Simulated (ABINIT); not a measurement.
A series of runs on SrTiO3 (Tausonite).

```xyz
5
Lattice="3.9053 0.0000 0.0000 0.0000 3.9053 0.0000 0.0000 0.0000 3.9053" Properties=species:S:1:pos:R:3 pbc="T T T"
Sr    1.9526    1.9526    1.9526
Ti    0.0000    0.0000    0.0000
O     1.9526    0.0000    0.0000
O     0.0000    1.9526    0.0000
O     0.0000    0.0000    1.9526
```

The cell and positions come from the Crystallography Open Database and are kept as given unless a step says otherwise.

One G0W0 run on PBEsol (4×4×4 mesh, 147 bands, screening to 130.6 eV, Godby-Needs plasmon pole) corrected all points of the mesh. The rows give the lowest empty level at some of them and its correction, each set counted from its own valence top. Program: ABINIT 10.8.3.

```
              k point  PBEsol level (eV)  correction (eV)
(0.250, 0.000, 0.000)              1.939            1.707
(0.250, 0.250, 0.250)              3.378            1.790
(0.500, 0.500, 0.000)              3.839            1.854
(0.500, 0.500, 0.500)              4.525            1.907
```

Question: Fit the values against the PBEsol level by a straight line and predict the withheld point, (0.250, 0.250, 0.000) (PBEsol level = 2.897). How good is the prediction?

Least squares: the means are x = 3.42 and y = 1.815 eV; Σ(x − x̄)(y − ȳ) = 0.2781 and Σ(x − x̄)² = 3.594, so the slope is 0.07739.

correction: 1.550 +0.0774 x eV, with an r.m.s. residual of 0.012 eV. It predicts 1.774 eV; the run gave 1.743 eV, a miss of −0.031 eV, 16 % of the range of the series. The form holds roughly.

A rigid shift has slope zero. Here the lowest empty band is stretched by 7.7 %, and over these points the correction spans 0.20 eV.

Limits: not at the basis limit; no spin-orbit coupling; coarse k mesh.

Wall times in the study that this comes from, which may hold more runs than are used here (ABINIT, PBEsol, SrTiO3, 5 atoms, cutoff 38 Ha), all on 4 MPI ranks of Arm Neoverse V1, shared host:

| run | k-mesh | bands | screening cutoff | frequencies | wall time |
| --- | --- | --- | --- | --- | --- |
| SCF | 6×6×6 | – | – | – | 38 s |
| states at fixed density | 4×4×4 | 155 | – | – | 3.3 min |
| screening | 4×4×4 | 147 | 4.8 Ha | plasmon pole | 90 s |
| G0W0 self-energy | 4×4×4 | 147 | 4.8 Ha | plasmon pole | 6.3 min |

Each time is that of one step. Some steps read the files of earlier runs, which need not all be listed here.

[Paths, hosts, dates, memory and timing lines, banners, echoed tables and standing remarks are left out of the program output.]

[Logs are printed without paths, hosts, clocks, repeated set-up lines and the standing remarks that a program may print on its own settings, such as how far it seeks lower states.]

[Runs of the session that timed out or met a known fault of the program may be left out.]

[Hosts, paths, dates, database ids (printed as entryN), source tags and the programs' standing remarks are cut or masked in the printed files.]

[G0W0 gaps are taken among the corrected bands and points alone; a level outside them can change the order at an edge.]

[Where the unnamed code stands beside ABINIT at settings called matched, ABINIT's density can come from a denser mesh and the files from another edition; pairs whose starting gaps differed by over 0.03 eV were left out, so agreement reads better than it is.]
